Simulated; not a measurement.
# How fast states decay through SnPbO3, part 2 of 3

How good a tunnel barrier is SnPbO3, and along which direction does it leak most?

PBE DFT, plane waves, PAW files (the session's first sound run).

So far, decay constant at the filling level, zone centre (Å⁻¹): step 3 (complex bands) 0.159.

## (6) Complex bands under strain, strain -0.03

This step: PBE DFT, plane waves, PAW files; complex bands by layer matching along the plane's normal.

The complex bands of the strained cell.

Input file input.yaml:

```yaml
crystal:
  lattice:
    - [4.00384087, 0.0, 0.0]
    - [0.0, 5.6622860599, 0.0]
    - [0.0, 2.83114303, 2.83114303]
  atoms:
    - { symbol: Sn, position: [0.5, 0.5, 0.0] }
    - { symbol: Pb, position: [0.0, 0.0, 0.0] }
    - { symbol: O, position: [0.0, 0.5, 0.0] }
    - { symbol: O, position: [0.5, 0.5, 0.5] }
    - { symbol: O, position: [0.5, 0.0, 0.5] }
kpoints:
  mp_grid: { grid: [8, 8, 8] }
scf:
  occupations: { method: fixed }
hamiltonian:
  xc: pbe
output:
  eigenvalues: true
  transmission:
    leads: [[0, 0]]
    kpoints: [[0.0, 0.0], [-0.5, -0.5]]
    e_range: [-1.0, 3.19]
    de: 0.08
```

Started as:

```bash
dft run input.yaml --threads 2 --pin off --max-ram 4096MiB --backend cpu --events-out ev --progress --plain --runs-dir out
```

Numbers of over 12 decimals in the logs are rounded to 6 here.

The program printed:

```text
[...]
Crystal: 5 atoms, lattice volume = 64.185 Å³
Basis set: ecut = 420 eV, 1237 PW (Γ)
Bands: 28, of which v1, the nominal top of the filled ones, is band 23 counted from 1 (22 counted from 0)
Symmetry: 48 space group operations
[...]
k-points: 35 of 512
[...]
SCF iter   1: F=—  HF=-19631.835878 eV  |F-HF|=—  |Δ(HF+E_count)|=         —  Δρ=1.57e-3  dr2=5.78e-4  ethr=1.77e-3  ⟨swp⟩=4.8  Hψ=3855  notcnv=0  defer=91
[...]
SCF iter   6: F=-19631.836589 eV  HF=-19631.836589 eV  |F-HF|=1.27e-10  |Δ(HF+E_count)|=   1.51e-7  Δρ=8.53e-6  dr2=4.87e-8  ethr=2.17e-10  ⟨swp⟩=7.7  Hψ=4385  notcnv=0
SCF 1 converged in 6 iterations: F = -19631.836589 eV  dr2 = 4.87e-8
[...]
transmission: 4 of 8 steps passed
transmission: 8 of 8 steps passed
SCF converged after 6 iterations
Free energy (F): -19631.836589 eV
[...]
Internal energy: -19631.836589 eV  (E = F + TS)
E sigma→0 (E₀):  -19631.836589 eV
Fermi energy:    10.950714 eV
[...]
--- Band table (eV; the first three rows and the last of 35) ---
  k-point 0: bands = [... 19 lower, 9.5359, 9.7733, 9.7733, 9.7733, 13.1422, 18.4394, 18.4394, 18.4394, ... 1 higher]
  k-point 1: bands = [... 19 lower, 9.5353, 9.7429, 9.7793, 9.8698, 14.0274, 17.2764, 17.6887, 18.0342, ... 1 higher]
  k-point 2: bands = [... 19 lower, 9.5211, 9.6729, 10.2400, 10.3809, 15.2978, 16.4416, 16.8108, 17.1604, ... 1 higher]
  k-point 34: bands = [... 19 lower, 10.3767, 10.9117, 10.9117, 10.9117, 17.6703, 17.6703, 17.6703, 18.7545, ... 1 higher]
--- Transmission ---
  basis      : 203 plane waves across, 4 finite elements along
  points     : 2, as listed
[...]
crystal 0  : Sn1Pb1O3, at the sites [0, 0], period 2.8311 Å: whole cells are its period
[...]
channels       : 0.000000e0 a spin
[...]
slowest decay  : 0.2486 /Å at (0.0000, 0.0000)
```

It took 36 s on 2 threads of Arm Neoverse N1, shared host; peak memory 0.55 GiB; 68 s of CPU time.

Numbers from this step:

```yaml
level_to_which_the_leads_are_filled: 1.096 eV from the Fermi level
decay_constant_at_the_filling_level_zone_centre: 0.2486 Å⁻¹
decay_constant_at_the_filling_level_slowest_listed_point: 0.2486 Å⁻¹
```

K parallel (0, 0); values up to 1.5 1/Å, a degenerate pair printed once or twice; energies at which all values exceed this have no row. Im kz of the slowest decaying states against energy, zero at the highest filled level on the SCF mesh:

```csv
energy (eV),decay 1 (Å⁻¹),decay 2 (Å⁻¹),decay 3 (Å⁻¹),decay 4 (Å⁻¹)
-1.00,0.202,0.396,0.406,0.468
-0.84,0.238,0.391,0.448,0.465
-0.68,0.258,0.296,0.479,0.519
-0.52,0.105,0.119,0.271,0.502
-0.36,0.0575,0.187,0.279,0.521
-0.20,0.181,0.244,0.284,0.536
-0.04,0.229,0.286,0.295,0.548
0.20,0.201,0.269,0.286,0.369
0.36,0.251,0.284,0.287,0.415
0.52,0.279,0.284,0.300,0.455
0.68,0.273,0.309,0.311,0.490
0.84,0.265,0.318,0.329,0.521
1.00,0.254,0.324,0.346,0.548
1.16,0.242,0.329,0.360,0.572
1.32,0.227,0.332,0.373,0.582
1.48,0.210,0.333,0.384,0.580
1.64,0.188,0.334,0.394,0.578
1.80,0.162,0.333,0.403,0.574
1.96,0.126,0.332,0.411,0.570
2.20,0.328,0.421,0.561,0.669
2.36,0.324,0.426,0.554,0.678
2.52,0.319,0.431,0.546,0.685
2.68,0.312,0.435,0.537,0.691
2.84,0.305,0.438,0.526,0.696
3.00,0.296,0.440,0.515,0.699
3.16,0.286,0.442,0.502,0.701
```

K parallel (0, 0). The Re kz of states that move upwards by energy, zero at the highest filled level on the SCF mesh:

```csv
energy (eV),channel 1 (Å⁻¹),channel 2 (Å⁻¹),channel 3 (Å⁻¹)
-1.00,0.357,0.379,0.836
-0.92,0.412,0.419,0.870
-0.76,0.475,0.525,0.944
-0.68,0.507,0.574,0.991
-0.52,0.581,0.668,-
-0.44,-0.925,0.633,0.715
-0.36,0.764,-,-
-0.20,0.868,-,-
-0.12,0.930,-,-
-0.04,1.01,-,-
0.04,-,-,-
0.12,-,-,-
0.20,-,-,-
0.36,-,-,-
0.44,-,-,-
0.60,-,-,-
0.68,-,-,-
0.76,-,-,-
0.92,-,-,-
1.00,-,-,-
1.16,-,-,-
1.24,-,-,-
1.40,-,-,-
1.48,-,-,-
1.56,-,-,-
1.72,-,-,-
1.80,-,-,-
1.96,-,-,-
2.04,-,-,-
2.12,-,-,-
2.28,0.0812,-,-
2.36,0.113,-,-
2.52,0.160,-,-
2.60,0.180,-,-
2.68,0.198,-,-
2.84,0.232,-,-
2.92,0.248,-,-
3.08,0.278,-,-
3.16,0.293,-,-
```

K parallel (-0.5, -0.5); values up to 1.5 1/Å, a degenerate pair printed once or twice; energies at which all values exceed this have no row. Table of Im kz of the slowest decaying states by energy, zero at the highest filled level on the SCF mesh:

```csv
energy (eV),decay 1 (Å⁻¹),decay 2 (Å⁻¹),decay 3 (Å⁻¹),decay 4 (Å⁻¹)
-1.00,0.0639,0.0949,1.26,1.49
-0.76,0.0313,0.0344,1.26,1.45
-0.60,0.0982,1.27,1.42,-
-0.36,0.135,0.212,0.255,1.27
-0.20,0.190,0.262,0.325,1.28
-0.04,0.226,0.299,0.381,1.28
0.04,0.138,0.240,0.314,0.405
0.28,0.271,0.350,0.352,0.471
0.44,0.287,0.369,0.433,0.509
0.68,0.305,0.392,0.525,0.562
0.84,0.315,0.405,0.575,0.595
1.08,0.325,0.420,0.639,0.641
1.32,0.333,0.431,0.685,0.694
1.48,0.336,0.437,0.712,0.725
1.72,0.339,0.444,0.751,0.768
1.88,0.340,0.447,0.774,0.792
2.12,0.339,0.45,0.805,0.824
2.36,0.337,0.450,0.831,0.850
2.52,0.334,0.449,0.845,0.863
2.76,0.328,0.446,0.841,0.861
2.92,0.323,0.443,0.820,0.868
3.16,0.313,0.435,0.791,0.876
```

At the listed wavevectors the last open channel is at -0.04 eV and the next at +2.20 eV on the grid. At +1.08 eV, the grid energy nearest the filling level (the middle of the gap on the SCF mesh), the slowest state at the listed wavevectors decays with κ = 0.249 Å⁻¹, its amplitude falling by e over 4.0 Å; the first such run, plane (110), gave 0.159 Å⁻¹ over as many of its listed wavevectors.

## (7) Band edges under strain

This step: PBE DFT, plane waves, PAW files.

The edges again under strain +0.03, with the ions at fixed fractions.

Input file input.yaml:

```yaml
crystal:
  lattice:
    - [4.25150113, 0.0, 0.0]
    - [0.0, 6.0125305585, 0.0]
    - [0.0, 3.0062652792, 3.0062652792]
  atoms:
    - { symbol: Sn, position: [0.5, 0.5, 0.0] }
    - { symbol: Pb, position: [0.0, 0.0, 0.0] }
    - { symbol: O, position: [0.0, 0.5, 0.0] }
    - { symbol: O, position: [0.5, 0.5, 0.5] }
    - { symbol: O, position: [0.5, 0.0, 0.5] }
kpoints:
  mp_grid: { grid: [7, 7, 7] }
  band_path: { path: [VBM, CBM], npoints: 30 }
scf:
  occupations: { method: fixed }
hamiltonian:
  xc: pbe
output:
  eigenvalues: true
```

The program printed:

```text
[...]
Crystal: 5 atoms, lattice volume = 76.847 Å³
Basis set: ecut = 420 eV, 1503 PW (Γ)
Bands: 28, of which v1, the nominal top of the filled ones, is band 23 counted from 1 (22 counted from 0)
Symmetry: 48 space group operations
[...]
k-points: 20 of 343
[...]
SCF iter   1: F=—  HF=-19631.860738 eV  |F-HF|=—  |Δ(HF+E_count)|=         —  Δρ=1.66e-3  dr2=1.21e-3  ethr=1.77e-3  ⟨swp⟩=4.8  Hψ=2256  notcnv=0  defer=55
[...]
SCF iter   7: F=-19631.860246 eV  HF=-19631.860246 eV  |F-HF|=8.44e-9  |Δ(HF+E_count)|=   5.33e-8  Δρ=3.65e-6  dr2=1.19e-8  ethr=2.17e-10  ⟨swp⟩=9.9  Hψ=2544  notcnv=0
SCF 1 converged in 7 iterations: F = -19631.860246 eV  dr2 = 1.19e-8
[...]
WARN: the band path's VBM lies 0.012 eV over its CBM: any gap on the run's own k-points comes from their sampling
[...]
SCF converged after 7 iterations
Free energy (F): -19631.860246 eV
[...]
Internal energy: -19631.860246 eV  (E = F + TS)
E sigma→0 (E₀):  -19631.860246 eV
Fermi energy:    8.317337 eV
[...]
--- Band table (eV; the first three rows and the last of 20) ---
  k-point 0: bands = [... 19 lower, 7.2109, 7.5041, 7.5041, 7.5041, 8.3690, 14.4604, 14.4604, 14.4604, ... 1 higher]
  k-point 1: bands = [... 19 lower, 7.1899, 7.3869, 7.4543, 7.5950, 9.6695, 13.3527, 13.8368, 14.1057, ... 1 higher]
  k-point 2: bands = [... 19 lower, 7.1634, 7.3464, 7.6146, 7.9341, 11.5104, 12.5883, 13.0739, 13.3682, ... 1 higher]
  k-point 19: bands = [... 19 lower, 7.2652, 8.2776, 8.2776, 8.3173, 13.3265, 13.7501, 13.7501, 14.6626, ... 1 higher]
```

The job ended after 9 s (2 threads; peak memory 0.35 GiB).

The run converged, but its result is set aside: the filled and empty bands overlap, which fixed occupations can't describe.

Side by side:

```csv
quantity,this run,sound run,difference
free energy (eV),-19631.86,-19631.84,-0.0237
Fermi energy (eV),8.3173,10.951,-2.63
gap on the k-mesh (eV),0.051697,2.1915,-2.14
"gap on path (eV, by band count; negative where bands overlap)",-0.012128,2.1915,-2.20
direct gap on path (eV),0.86495,3.3690,-2.50
```

The two runs differ clearly in the gap on the k-mesh: 0.0517 eV against 2.19 eV.

## (8) The same cell, other settings

This step: PBE DFT, plane waves, PAW files; complex bands by layer matching along the plane's normal; changed: basis.ecutwfc = "36.7 Ry", scf.initial_density.chi_scale = 0.3.

This run repeats an earlier one, its twin (the complex run, plane (110)), with two settings changed (scf.initial_density.chi_scale, basis.ecutwfc; files written aside). It is meant to test whether the numerical route changes the result or only the time and whether the cutoff is converged. Where the input is shown as a difference, that is against the step before, not the twin.

Input file input.yaml:

```yaml
crystal:
  lattice:
    - [4.127671, 0.0, 0.0]
    - [0.0, 5.8374083092, 0.0]
    - [0.0, 2.9187041546, 2.9187041546]
  atoms:
    - { symbol: Sn, position: [0.5, 0.5, 0.0] }
    - { symbol: Pb, position: [0.0, 0.0, 0.0] }
    - { symbol: O, position: [0.0, 0.5, 0.0] }
    - { symbol: O, position: [0.5, 0.5, 0.5] }
    - { symbol: O, position: [0.5, 0.0, 0.5] }
kpoints:
  mp_grid: { grid: [8, 8, 8] }
scf:
  occupations: { method: fixed }
  initial_density: { chi_scale: 0.3 }
hamiltonian:
  xc: pbe
output:
  eigenvalues: true
  transmission:
    leads: [[0, 0]]
    kpoints: [[0.0, 0.0], [-0.5, -0.4896], [0.5, 0.0]]
    e_range: [-1.0, 2.0]
    de: 0.06
basis:
  ecutwfc: "36.7 Ry"
```

The program printed:

```text
[...]
Crystal: 5 atoms, lattice volume = 70.326 Å³
Basis set: ecut = 499.328938 eV, 1791 PW (Γ)
Bands: 28, of which v1, the nominal top of the filled ones, is band 23 counted from 1 (22 counted from 0)
Symmetry: 48 space group operations
[...]
k-points: 35 of 512
[...]
SCF iter   1: F=—  HF=-19642.259115 eV  |F-HF|=—  |Δ(HF+E_count)|=         —  Δρ=2.25e-1  dr2=3.54e1  ethr=3.10e-3  ⟨swp⟩=4.7  Hψ=4060  notcnv=0  defer=91
[...]
SCF iter   9: F=-19632.129735 eV  HF=-19632.129735 eV  |F-HF|=2.25e-9  |Δ(HF+E_count)|=   1.16e-7  Δρ=1.83e-6  dr2=1.80e-9  ethr=2.17e-10  ⟨swp⟩=9.9  Hψ=4050  notcnv=0
SCF 1 converged in 9 iterations: F = -19632.129735 eV  dr2 = 1.80e-9
[...]
transmission: 4 of 12 steps passed
transmission: 8 of 12 steps passed
transmission: 12 of 12 steps passed
SCF converged after 9 iterations
Free energy (F): -19632.129735 eV
[...]
Internal energy: -19632.129735 eV  (E = F + TS)
E sigma→0 (E₀):  -19632.129735 eV
Fermi energy:    9.592639 eV
[...]
--- Band table (eV; the first three rows and the last of 35) ---
  k-point 0: bands = [... 19 lower, 8.3042, 8.5775, 8.5775, 8.5775, 10.5988, 16.3376, 16.3376, 16.3376, ... 1 higher]
  k-point 1: bands = [... 19 lower, 8.2972, 8.5122, 8.5413, 8.6559, 11.5564, 15.3092, 15.7193, 16.0025, ... 1 higher]
  k-point 2: bands = [... 19 lower, 8.2427, 8.4569, 8.8759, 8.9674, 13.1339, 14.3048, 14.9263, 15.2650, ... 1 higher]
  k-point 34: bands = [... 19 lower, 8.8114, 9.5669, 9.5669, 9.5669, 15.6673, 15.6673, 15.6673, 16.6494, ... 1 higher]
--- Transmission ---
  basis      : 251 plane waves across, 4 finite elements along
  points     : 3, as listed
[...]
crystal 0  : Sn1Pb1O3, at the sites [0, 0], period 2.9187 Å: whole cells are its period
[...]
channels       : 0.000000e0 a spin
[...]
slowest decay  : 0.1588 /Å at (0.0000, 0.0000)
```

The job ended after 82 s (2 threads; peak memory 0.65 GiB; 2.6 min of CPU time).

This step gave:

| Quantity | Value |
| --- | --- |
| free energy | -19632.1297 eV |
| Fermi energy | 9.593 eV |
| gap on the k-mesh | 1.006 eV |
| level to which the leads are filled | 0.5031 eV from the Fermi level |
| decay constant at the filling level, zone centre | 0.1588 Å⁻¹ |
| decay constant at the filling level, slowest listed point | 0.1588 Å⁻¹ |

K parallel (0, 0); values up to 1.5 1/Å, a degenerate pair printed once or twice; energies at which all values exceed this have no row. Table of Im kz of the slowest decaying states by energy, zero at the highest filled level on the SCF mesh:

```csv
energy (eV),decay 1 (Å⁻¹),decay 2 (Å⁻¹),decay 3 (Å⁻¹),decay 4 (Å⁻¹)
-1.00,0.0789,0.167,0.217,0.333
-0.88,0.171,0.249,0.298,0.416
-0.70,0.129,0.197,0.393,0.462
-0.52,0.132,0.207,0.213,0.460
-0.40,0.192,0.209,0.252,0.495
-0.28,0.209,0.227,0.287,0.523
-0.10,0.205,0.261,0.336,0.540
0.02,0.0725,0.200,0.277,0.368
0.08,0.140,0.196,0.284,0.384
0.20,0.189,0.210,0.295,0.415
0.32,0.178,0.252,0.304,0.446
0.50,0.159,0.293,0.315,0.488
0.68,0.132,0.322,0.323,0.524
0.80,0.107,0.327,0.337,0.546
0.92,0.0703,0.330,0.349,0.566
1.10,0.333,0.366,0.579,0.592
1.28,0.335,0.379,0.579,0.614
1.40,0.335,0.387,0.577,0.627
1.52,0.334,0.394,0.575,0.639
1.70,0.332,0.403,0.571,0.655
1.88,0.329,0.411,0.565,0.668
2.00,0.326,0.415,0.561,0.676
```

K parallel (0, 0). The Re kz of states that move upwards by energy, zero at the highest filled level on the SCF mesh:

```csv
energy (eV),channel 1 (Å⁻¹),channel 2 (Å⁻¹),channel 3 (Å⁻¹)
-1.00,0.137,0.371,0.871
-0.88,0.336,0.443,0.950
-0.70,-0.915,0.486,0.550
-0.58,0.569,-,-
-0.40,0.686,-,-
-0.28,0.767,-,-
-0.16,0.854,-,-
0.02,-,-,-
0.14,-,-,-
0.26,-,-,-
0.44,-,-,-
0.56,-,-,-
0.74,-,-,-
0.86,-,-,-
0.98,-,-,-
1.16,0.0975,-,-
1.28,0.132,-,-
1.40,0.161,-,-
1.58,0.199,-,-
1.70,0.222,-,-
1.88,0.255,-,-
2.00,0.275,-,-
```

K parallel (-0.5, -0.4896); values up to 1.5 1/Å, a degenerate pair printed once or twice; energies at which all values exceed this have no row. Table of Im kz of the slowest decaying states by energy, zero at the highest filled level on the SCF mesh:

```csv
energy (eV),decay 1 (Å⁻¹),decay 2 (Å⁻¹),decay 3 (Å⁻¹),decay 4 (Å⁻¹)
-1.00,0.0208,0.0398,0.0773,0.0798
-0.88,0.0379,0.0590,1.35,1.36
-0.70,0.0655,0.0871,0.175,1.32
-0.52,0.0414,0.0828,0.103,0.105
-0.40,0.0494,0.0740,0.155,0.169
-0.28,0.209,0.218,0.240,0.378
-0.10,0.263,0.268,0.269,0.434
0.02,0.102,0.284,0.289,0.294
0.08,0.200,0.291,0.301,0.305
0.20,0.296,0.319,0.321,0.324
0.32,0.309,0.338,0.341,0.393
0.50,0.321,0.359,0.361,0.481
0.68,0.331,0.377,0.378,0.551
0.80,0.336,0.386,0.387,0.591
0.92,0.340,0.394,0.395,0.628
1.10,0.344,0.405,0.405,0.677
1.28,0.348,0.413,0.413,0.720
1.40,0.349,0.417,0.417,0.745
1.52,0.349,0.420,0.421,0.769
1.70,0.349,0.424,0.424,0.800
1.88,0.348,0.425,0.427,0.827
2.00,0.347,0.425,0.427,0.833
```

K parallel (0.5, 0); values up to 1.5 1/Å, a degenerate pair printed once or twice; energies at which all values exceed this have no row. Table of Im kz of the slowest decaying states by energy, zero at the highest filled level on the SCF mesh:

```csv
energy (eV),decay 1 (Å⁻¹),decay 2 (Å⁻¹),decay 3 (Å⁻¹),decay 4 (Å⁻¹)
-1.00,0.0187,0.236,0.880,1.03
-0.88,0.0201,0.0644,0.828,1.01
-0.76,0.0487,0.0835,0.133,0.775
-0.64,0.126,0.172,0.213,0.719
-0.52,0.173,0.201,0.289,0.657
-0.40,0.213,0.223,0.347,0.584
-0.28,0.186,0.242,0.254,0.397
-0.16,0.256,0.299,0.371,0.441
-0.04,0.269,0.350,0.388,0.480
0.02,0.103,0.130,0.200,0.274
0.08,0.149,0.196,0.279,0.305
0.20,0.200,0.282,0.287,0.404
0.32,0.231,0.294,0.344,0.408
0.44,0.253,0.299,0.393,0.410
0.56,0.271,0.302,0.411,0.434
0.68,0.286,0.304,0.412,0.469
0.80,0.299,0.305,0.412,0.499
0.92,0.305,0.310,0.411,0.524
1.04,0.304,0.320,0.410,0.547
1.16,0.301,0.329,0.408,0.567
1.28,0.297,0.337,0.407,0.584
1.40,0.292,0.344,0.404,0.599
1.52,0.285,0.350,0.402,0.613
1.64,0.276,0.356,0.399,0.625
1.76,0.266,0.362,0.396,0.635
1.88,0.254,0.366,0.392,0.644
2.00,0.240,0.371,0.388,0.652
```

The least decay constant is 0.159 Å⁻¹ against 0.159 Å⁻¹ in the twin: no change within 1 %, at 1.5 times the CPU time.

(Part 2 of 3 ends here.)

[Logs are printed without paths, hosts, clocks, repeated set-up lines and the standing remarks that a program may print on its own settings, such as how far it seeks lower states.]

[Hosts, paths, dates, database ids (printed as entryN), source tags and the programs' standing remarks are cut or masked in the printed files.]
